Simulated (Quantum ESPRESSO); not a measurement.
# AlP under biaxial strain, [001] free, part 2 of 3

How do the gap, the valleys and the masses of AlP change in a film strained to its substrate, grown along [001]? The cell was relaxed beforehand at this level; its volume lies 0.3 % under that of the starting entry.

Quantum ESPRESSO 7.5; DFT PBEsol, scalar-relativistic, plane waves, GBRV ultrasoft pseudopotentials.

So far, gap (eV): step 4 (band edges, strain +0 %) 1.81; step 6 (strain -0.005) 1.82; step 8 (strain 0.005) 1.80.

**9. Cell, strain -1 %**

The cell differs from the one that the last finished run ended in (a 3.880 → 3.822 Å, b 3.880 → 3.822 Å, c 6.316 → 6.367 Å).

Input file relax.in:

```
 &control
    calculation='relax',
    prefix='x',
    outdir='./tmp',
    pseudo_dir='./pseudo',
    tprnfor=.true.,
    tstress=.true.,
    forc_conv_thr=1.5d-04,
    etot_conv_thr=1.0d-06,
    nstep=40,
 /
 &system
    ibrav=0,
    nat=4,
    ntyp=2,
    ecutwfc=40.0,
    ecutrho=240.0,
    occupations='smearing',
    smearing='gaussian',
    degauss=0.001,
 /
 &electrons
    conv_thr=1.0d-10,
    mixing_beta=0.7,
    electron_maxstep=100,
 /
 &ions
 /
ATOMIC_SPECIES
 Al     26.9815  Al.upf
 P      30.9738  P.upf
CELL_PARAMETERS angstrom
     3.821940026   -0.000000286    0.000000000
    -1.910969765    3.309897297    0.000000000
     0.000000000    0.000000000    6.367262523
ATOMIC_POSITIONS crystal
 Al     0.333333333   0.666666667   0.000010723
 Al     0.666666667   0.333333333   0.500010723
 P      0.333333333   0.666666667   0.374989277
 P      0.666666667   0.333333333   0.874989277
K_POINTS automatic
 6 6 4 0 0 0
```

Started as:

```bash
OMP_NUM_THREADS=1 mpirun -n 4 pw.x -nk 4 -in relax.in > relax.out
```

The log of the run:

```text
[banner, memory and clock lines left out]
Program PWSCF v.7.5

     Message from routine setup:
     using ibrav=0 with symmetry is DISCOURAGED, use correct ibrav instead

     G-vector sticks info

     bravais-lattice index     =            0
     lattice parameter (alat)  =       7.2224  a.u.
     unit-cell volume          =     543.5603 (a.u.)^3
     number of atoms/cell      =            4
     number of atomic types    =            2
[...]
(criteria: energy <  1.0E-06 Ry, force <  1.5E-04 Ry/Bohr)

     End of BFGS Geometry Optimization

     Final energy             =     -44.4525823603 Ry

     File ./tmp/x.bfgs deleted, as requested
Begin final coordinates

ATOMIC_POSITIONS (crystal)
[...]
P                0.3333333330        0.6666666670        0.3737369670
P                0.6666666670        0.3333333330        0.8737369670
End final coordinates

     XML data file, charge density, pseudopotentials, collected wavefunctions
[key lines of the parts left out:]
!    total energy              =     -44.45258236 Ry
the Fermi energy is     6.9286 ev
convergence has been achieved in   3 iterations
```

Run time: 17 s. Hardware: 4 MPI ranks of Arm Neoverse V1, shared host; peak memory 0.13 GiB.

Relaxation path:

```
step  energy less that of the first step (eV)  largest force (eV/Å)
   1                                   0.0000                0.1550
   2                                  -0.0016                0.0940
   3                                  -0.0024                0.0252
   4                                  -0.0025                0.0004
   5                                  -0.0025                0.0002
```

The relaxed structure:

```xyz
4
Lattice="3.8219 0.0000 0.0000 -1.9110 3.3099 0.0000 0.0000 0.0000 6.3673" Properties=species:S:1:pos:R:3 pbc="T T T"
Al    0.0000    2.2066    0.0080
Al    1.9110    1.1033    3.1917
P     0.0000    2.2066    2.3797
P     1.9110    1.1033    5.5633
```

With a free strain of +0.54 %, built into this cell, the stress on the free axis is gone.

**10. Band edges, strain -1 %**

Input file bands.in:

```
 &control
  verbosity = 'high'
    calculation='bands',
    prefix='x',
    outdir='./tmp',
    pseudo_dir='./pseudo',
 /
 &system
  nbnd = 18
    ibrav=0,
    nat=4,
    ntyp=2,
    ecutwfc=40.0,
    ecutrho=240.0,
    occupations='smearing',
    smearing='gaussian',
    degauss=0.001,
 /
 &electrons
  diago_full_acc = .true.
  diago_thr_init = 1.0d-9
    conv_thr=1.0d-10,
    mixing_beta=0.7,
    electron_maxstep=100,
 /
 ATOMIC_SPECIES
 Al     26.9815  Al.upf
 P      30.9738  P.upf
CELL_PARAMETERS angstrom
     3.821940026   -0.000000286    0.000000000
    -1.910969765    3.309897297    0.000000000
     0.000000000    0.000000000    6.367262523
ATOMIC_POSITIONS crystal
 Al     0.333333333   0.666666667   0.001263033
 Al     0.666666667   0.333333333   0.501263033
 P      0.333333333   0.666666667   0.373736967
 P      0.666666667   0.333333333   0.873736967
K_POINTS crystal
 212
   0.500000000  0.500000000  0.000000000 1
   0.524331226  0.487834389  0.000000000 1
   0.499999998  0.521071461  0.000000000 1
   0.500000000  0.500000000  0.040535252 1
   0.517204774  0.506297386  0.000000000 1
   0.517204776  0.476497841  0.000000000 1
   0.517204775  0.491397614  0.028662752 1
   0.517204775  0.491397614 -0.028662752 1
      [... 204 more points cut here ...]
```

Started as:

```bash
OMP_NUM_THREADS=1 mpirun -n 4 pw.x -nk 4 -in bands.in > bands.out
```

The log of the run:

```text
[banner, memory and clock lines left out]
Program PWSCF v.7.5

     Atomic positions and unit cell read from directory:
     ./tmp/x.save/

     Message from routine setup:
     using ibrav=0 with symmetry is DISCOURAGED, use correct ibrav instead

     G-vector sticks info

     bravais-lattice index     =            0
     lattice parameter (alat)  =       7.2224  a.u.
     unit-cell volume          =     543.5603 (a.u.)^3
     number of atoms/cell      =            4
     number of atomic types    =            2
     number of electrons       =        16.00
[...]
-4.8719  -4.1500  -0.3374   0.5618   1.5129   2.9676   3.0301   4.2938
[...]
15.9383  16.2727

          k = 0.5000 0.8904 0.0000 (  2320 PWs)   bands (ev):

[...]
15.9454  16.2717

          k = 0.5000 0.8660 0.0243 (  2320 PWs)   bands (ev):

[...]
15.9152  16.4163

     [... levels at further points cut ...]
          k = 0.0105-0.0105-0.0105 (  2320 PWs)   bands (ev):

    -6.5561  -4.8805  -0.6352   4.2766   4.2881   4.9497   5.1946   5.2058
     7.6894   8.3704   9.4072   9.4161   9.7764  10.9450  10.9542  12.3280
    12.3400  14.2726

     XML data file, pseudopotentials, collected wavefunctions
```

Elapsed: 61 s, on 4 MPI ranks; peak memory 0.13 GiB; 4.1 min of CPU time.

Principal masses from central differences at 0.008 and 0.03 1/Å; none where several bands meet, where no mass tensor could be fitted or where the gap at the point is too small for a parabola; 0.04 and 0.08 1/Å away from Γ, extrapolated to zero step, since the plane-wave count jumps with k. Band extrema:

```csv
band,point,k1,k2,k3,valleys in the zone,degeneracy,E - E_VBM (eV),direct gap there (eV),m1 (m_e),m2 (m_e),m3 (m_e),DOS mass of one valley (m_e),conductivity mass (m_e),non-parabolicity (1/eV)
conduction,M,0.5,0.5,0,3,1,1.832,2.741,0.131,1.04,1.05,0.522,0.314,-
conduction,"(0.5,0.5,-0.37)",0.5,0.5,-0.3695,6,1,1.873,3.288,0.2,0.271,4.31,0.616,0.336,-
conduction,K,0.3333,0.3333,0,2,1,1.961,4.569,0.278,0.466,0.466,0.393,0.381,-
valence,Γ,0,0,0,1,2,0,2.467,-,-,-,-,-,-
```

The gap is 1.832 eV, +19 meV against the first member of the series.

**11. Cell, strain +1 %**

The cell differs from the one that the last finished run ended in (a 3.822 → 3.899 Å, b 3.822 → 3.899 Å, c 6.367 → 6.300 Å).

relax.in, as its differences from that of step 9:

```diff
@@ -32,5 +32,5 @@
 CELL_PARAMETERS angstrom
-     3.821940026   -0.000000286    0.000000000
-    -1.910969765    3.309897297    0.000000000
-     0.000000000    0.000000000    6.367262523
+     3.899150936   -0.000000292    0.000000000
+    -1.949575215    3.376763910    0.000000000
+     0.000000000    0.000000000    6.300007613
 ATOMIC_POSITIONS crystal
```

Started as:

```bash
OMP_NUM_THREADS=1 mpirun -n 4 pw.x -nk 4 -in relax.in > relax.out
```

The log of the run:

```text
[banner, memory and clock lines left out]
Program PWSCF v.7.5

     Message from routine setup:
     using ibrav=0 with symmetry is DISCOURAGED, use correct ibrav instead

     G-vector sticks info

     bravais-lattice index     =            0
     lattice parameter (alat)  =       7.3683  a.u.
     unit-cell volume          =     559.7684 (a.u.)^3
     number of atoms/cell      =            4
     number of atomic types    =            2
[...]
(criteria: energy <  1.0E-06 Ry, force <  1.5E-04 Ry/Bohr)

     End of BFGS Geometry Optimization

     Final energy             =     -44.4526153040 Ry

     File ./tmp/x.bfgs deleted, as requested
Begin final coordinates

ATOMIC_POSITIONS (crystal)
[...]
P                0.3333333330        0.6666666670        0.3761807554
P                0.6666666670        0.3333333330        0.8761807554
End final coordinates

     XML data file, charge density, pseudopotentials, collected wavefunctions
[key lines of the parts left out:]
!    total energy              =     -44.45261530 Ry
the Fermi energy is     5.4798 ev
convergence has been achieved in   3 iterations
```

Run time: 16 s. Hardware: 4 MPI ranks; peak memory 0.13 GiB; 65 s of CPU time.

With a free strain of -0.52 %, built into this cell, the stress on the free axis is gone.

**12. Band edges, strain +1 %**

Input file bands.in:

```
 &control
  verbosity = 'high'
    calculation='bands',
    prefix='x',
    outdir='./tmp',
    pseudo_dir='./pseudo',
 /
 &system
  nbnd = 18
    ibrav=0,
    nat=4,
    ntyp=2,
    ecutwfc=40.0,
    ecutrho=240.0,
    occupations='smearing',
    smearing='gaussian',
    degauss=0.001,
 /
 &electrons
  diago_full_acc = .true.
  diago_thr_init = 1.0d-9
    conv_thr=1.0d-10,
    mixing_beta=0.7,
    electron_maxstep=100,
 /
 ATOMIC_SPECIES
 Al     26.9815  Al.upf
 P      30.9738  P.upf
CELL_PARAMETERS angstrom
     3.899150936   -0.000000292    0.000000000
    -1.949575215    3.376763910    0.000000000
     0.000000000    0.000000000    6.300007613
ATOMIC_POSITIONS crystal
 Al     0.333333333   0.666666667  -0.001180755
 Al     0.666666667   0.333333333   0.498819245
 P      0.333333333   0.666666667   0.376180755
 P      0.666666667   0.333333333   0.876180755
K_POINTS crystal
 212
   0.500000000  0.500000000  0.000000000 1
   0.524822766  0.487588619  0.000000000 1
   0.499999998  0.521497147  0.000000000 1
   0.500000000  0.500000000  0.040107094 1
   0.517552345  0.506424606  0.000000000 1
   0.517552347  0.476023050  0.000000000 1
   0.517552346  0.491223828  0.028359998 1
   0.517552346  0.491223828 -0.028359998 1
      [... 204 more points cut here ...]
```

Started as:

```bash
OMP_NUM_THREADS=1 mpirun -n 4 pw.x -nk 4 -in bands.in > bands.out
```

The log of the run:

```text
[banner, memory and clock lines left out]
Program PWSCF v.7.5

     Atomic positions and unit cell read from directory:
     ./tmp/x.save/

     Message from routine setup:
     using ibrav=0 with symmetry is DISCOURAGED, use correct ibrav instead

     G-vector sticks info

     bravais-lattice index     =            0
     lattice parameter (alat)  =       7.3683  a.u.
     unit-cell volume          =     559.7684 (a.u.)^3
     number of atoms/cell      =            4
     number of atomic types    =            2
     number of electrons       =        16.00
[...]
-5.0947  -4.3656  -0.4931   0.4205   1.3497   2.6213   2.8568   4.0136
[...]
15.3872  15.7689

          k = 0.5000 0.8908 0.0000 (  2380 PWs)   bands (ev):

[...]
15.4003  15.7720

          k = 0.5000 0.8660 0.0248 (  2376 PWs)   bands (ev):

[...]
15.4587  15.8860

     [... levels at further points cut ...]
          k = 0.0107-0.0107-0.0107 (  2363 PWs)   bands (ev):

    -6.6685  -4.9544  -0.7031   3.8532   3.8650   4.8279   4.8454   4.8528
     7.0000   7.9813   8.9529   8.9615   9.6260  10.5489  10.5579  11.9190
    11.9303  13.6823

     XML data file, pseudopotentials, collected wavefunctions
```

Wall time 57 s (4 MPI ranks); peak memory 0.13 GiB; 3.8 min of CPU time.

Principal masses from central differences at 0.008 and 0.03 1/Å; none where several bands meet, where no mass tensor could be fitted or where the gap at the point is too small for a parabola; 0.04 and 0.08 1/Å away from Γ, extrapolated to zero step, since the plane-wave count jumps with k; further search points (duplicates, points on the flank of a listed extremum, points without a mass tensor) are left out. Band extrema:

| band | point | k1 | k2 | k3 | valleys in the zone | degeneracy | E - E_VBM (eV) | direct gap there (eV) | m1 (m_e) | m2 (m_e) | m3 (m_e) | DOS mass of one valley (m_e) | conductivity mass (m_e) | non-parabolicity (1/eV) |
| --- | --- | --- | --- | --- | --- | --- | --- | --- | --- | --- | --- | --- | --- | --- |
| conduction | M | 0.5 | 0.5 | 0 | 3 | 1 | 1.778 | 2.618 | 0.135 | 1 | 1.03 | 0.518 | 0.319 | - |
| conduction | K | 0.3333 | 0.3333 | 0 | 2 | 1 | 2.197 | 4.577 | 0.276 | 0.479 | 0.479 | 0.398 | 0.384 | - |
| valence | Γ | 0 | 0 | 0 | 1 | 1 | 0 | 2.127 | - | - | - | - | - | - |

The gap is 1.778 eV, -35 meV against the first member of the series. An edge has no usable curvature at the listed point, so the true extremum may lie a little off it.

**13. Cell, strain -1.5 %**

The cell differs from the one that the last finished run ended in (a 3.899 → 3.803 Å, b 3.899 → 3.803 Å, c 6.300 → 6.385 Å).

relax.in, as its differences from that of step 11:

```diff
@@ -32,5 +32,5 @@
 CELL_PARAMETERS angstrom
-     3.899150936   -0.000000292    0.000000000
-    -1.949575215    3.376763910    0.000000000
-     0.000000000    0.000000000    6.300007613
+     3.802637299   -0.000000285    0.000000000
+    -1.901318403    3.293180644    0.000000000
+     0.000000000    0.000000000    6.385163390
 ATOMIC_POSITIONS crystal
```

Started as:

```bash
OMP_NUM_THREADS=1 mpirun -n 4 pw.x -nk 4 -in relax.in > relax.out
```

The log of the run:

```text
[banner, memory and clock lines left out]
Program PWSCF v.7.5

     Message from routine setup:
     using ibrav=0 with symmetry is DISCOURAGED, use correct ibrav instead

     G-vector sticks info

     bravais-lattice index     =            0
     lattice parameter (alat)  =       7.1859  a.u.
     unit-cell volume          =     539.5964 (a.u.)^3
     number of atoms/cell      =            4
     number of atomic types    =            2
[...]
(criteria: energy <  1.0E-06 Ry, force <  1.5E-04 Ry/Bohr)

     End of BFGS Geometry Optimization

     Final energy             =     -44.4516655929 Ry

     File ./tmp/x.bfgs deleted, as requested
Begin final coordinates

ATOMIC_POSITIONS (crystal)
[...]
P                0.3333333330        0.6666666670        0.3730882891
P                0.6666666670        0.3333333330        0.8730882891
End final coordinates

     XML data file, charge density, pseudopotentials, collected wavefunctions
[key lines of the parts left out:]
!    total energy              =     -44.45166559 Ry
the Fermi energy is     7.0250 ev
convergence has been achieved in   3 iterations
```

Run time: 19 s. Hardware: 4 MPI ranks; peak memory 0.13 GiB; 74 s of CPU time.

With a free strain of +0.83 %, built into this cell, the stress on the free axis is gone.

**14. Band edges, strain -1.5 %**

Input file bands.in:

```
 &control
  verbosity = 'high'
    calculation='bands',
    prefix='x',
    outdir='./tmp',
    pseudo_dir='./pseudo',
 /
 &system
  nbnd = 18
    ibrav=0,
    nat=4,
    ntyp=2,
    ecutwfc=40.0,
    ecutrho=240.0,
    occupations='smearing',
    smearing='gaussian',
    degauss=0.001,
 /
 &electrons
  diago_full_acc = .true.
  diago_thr_init = 1.0d-9
    conv_thr=1.0d-10,
    mixing_beta=0.7,
    electron_maxstep=100,
 /
 ATOMIC_SPECIES
 Al     26.9815  Al.upf
 P      30.9738  P.upf
CELL_PARAMETERS angstrom
     3.802637299   -0.000000285    0.000000000
    -1.901318403    3.293180644    0.000000000
     0.000000000    0.000000000    6.385163390
ATOMIC_POSITIONS crystal
 Al     0.333333333   0.666666667   0.001911711
 Al     0.666666667   0.333333333   0.501911711
 P      0.333333333   0.666666667   0.373088289
 P      0.666666667   0.333333333   0.873088289
K_POINTS crystal
 212
   0.500000000  0.500000000  0.000000000 1
   0.524208341  0.487895831  0.000000000 1
   0.499999998  0.520965039  0.000000000 1
   0.500000000  0.500000000  0.040649213 1
   0.517117881  0.506265581  0.000000000 1
   0.517117883  0.476616539  0.000000000 1
   0.517117882  0.491441060  0.028743334 1
   0.517117882  0.491441060 -0.028743334 1
      [... 204 more points cut here ...]
```

Started as:

```bash
OMP_NUM_THREADS=1 mpirun -n 4 pw.x -nk 4 -in bands.in > bands.out
```

The log of the run:

```text
[banner, memory and clock lines left out]
Program PWSCF v.7.5

     Atomic positions and unit cell read from directory:
     ./tmp/x.save/

     Message from routine setup:
     using ibrav=0 with symmetry is DISCOURAGED, use correct ibrav instead

     G-vector sticks info

     bravais-lattice index     =            0
     lattice parameter (alat)  =       7.1859  a.u.
     unit-cell volume          =     539.5964 (a.u.)^3
     number of atoms/cell      =            4
     number of atomic types    =            2
     number of electrons       =        16.00
[...]
-4.8138  -4.0941  -0.2964   0.5989   1.5539   3.0579   3.0737   4.3689
[...]
16.0684  16.3957

          k = 0.5000 0.8902 0.0000 (  2308 PWs)   bands (ev):

[...]
16.0744  16.3934

          k = 0.5000 0.8660 0.0242 (  2310 PWs)   bands (ev):

[...]
16.0204  16.5486

     [... levels at further points cut ...]
          k = 0.0105-0.0105-0.0105 (  2296 PWs)   bands (ev):

    -6.5271  -4.8617  -0.6196   4.3885   4.4000   4.9702   5.2908   5.3020
     7.8664   8.4354   9.5257   9.5348   9.8474  11.0489  11.0582  12.4332
    12.4454  14.4249

     XML data file, pseudopotentials, collected wavefunctions
```

It took 61 s on 4 MPI ranks; peak memory 0.13 GiB.

Principal masses from central differences at 0.008 and 0.03 1/Å; none where several bands meet, where no mass tensor could be fitted or where the gap at the point is too small for a parabola; 0.04 and 0.08 1/Å away from Γ, extrapolated to zero step, since the plane-wave count jumps with k. Band extrema:

```csv
band,point,k1,k2,k3,valleys in the zone,degeneracy,E - E_VBM (eV),direct gap there (eV),m1 (m_e),m2 (m_e),m3 (m_e),DOS mass of one valley (m_e),conductivity mass (m_e),non-parabolicity (1/eV)
conduction,M,0.5,0.5,0,3,1,1.839,2.77,0.13,1.05,1.06,0.524,0.312,-
conduction,"(0.5,0.5,-0.37)",0.5,0.5,-0.3693,6,1,1.823,3.252,0.198,0.278,2.5,0.517,0.332,-
conduction,K,0.3333,0.3333,0,2,1,1.892,4.564,0.279,0.464,0.464,0.391,0.38,-
valence,Γ,0,0,0,1,2,0,2.547,-,-,-,-,-,-
```

The gap is 1.823 eV, +11 meV against the first member of the series.

**15. Cell, strain +1.5 %**

The cell differs from the one that the last finished run ended in (a 3.803 → 3.918 Å, b 3.803 → 3.918 Å, c 6.385 → 6.284 Å).

relax.in, as its differences from that of step 13:

```diff
@@ -32,5 +32,5 @@
 CELL_PARAMETERS angstrom
-     3.802637299   -0.000000285    0.000000000
-    -1.901318403    3.293180644    0.000000000
-     0.000000000    0.000000000    6.385163390
+     3.918453663   -0.000000293    0.000000000
+    -1.959226578    3.393480563    0.000000000
+     0.000000000    0.000000000    6.284133259
 ATOMIC_POSITIONS crystal
```

Started as:

```bash
OMP_NUM_THREADS=1 mpirun -n 4 pw.x -nk 4 -in relax.in > relax.out
```

The log of the run:

```text
[banner, memory and clock lines left out]
Program PWSCF v.7.5

     Message from routine setup:
     using ibrav=0 with symmetry is DISCOURAGED, use correct ibrav instead

     G-vector sticks info

     bravais-lattice index     =            0
     lattice parameter (alat)  =       7.4048  a.u.
     unit-cell volume          =     563.8999 (a.u.)^3
     number of atoms/cell      =            4
     number of atomic types    =            2
[...]
(criteria: energy <  1.0E-06 Ry, force <  1.5E-04 Ry/Bohr)

     End of BFGS Geometry Optimization

     Final energy             =     -44.4517560126 Ry

     File ./tmp/x.bfgs deleted, as requested
Begin final coordinates

ATOMIC_POSITIONS (crystal)
[...]
P                0.3333333330        0.6666666670        0.3767528419
P                0.6666666670        0.3333333330        0.8767528419
End final coordinates

     XML data file, charge density, pseudopotentials, collected wavefunctions
[key lines of the parts left out:]
!    total energy              =     -44.45175601 Ry
the Fermi energy is     5.3995 ev
convergence has been achieved in   3 iterations
```

The job ended after 16 s (4 MPI ranks; peak memory 0.13 GiB; 63 s of CPU time).

With a free strain of -0.77 %, built into this cell, the stress on the free axis is gone.

(Continued in part 3 of 3.)

[Launcher and loader lines and one remark on files are left out of these logs.]

[Logs are printed without paths, hosts, clocks, repeated set-up lines and the standing remarks that a program may print on its own settings, such as how far it seeks lower states.]

[Hosts, paths, dates, database ids (printed as entryN), source tags and the programs' standing remarks are cut or masked in the printed files.]
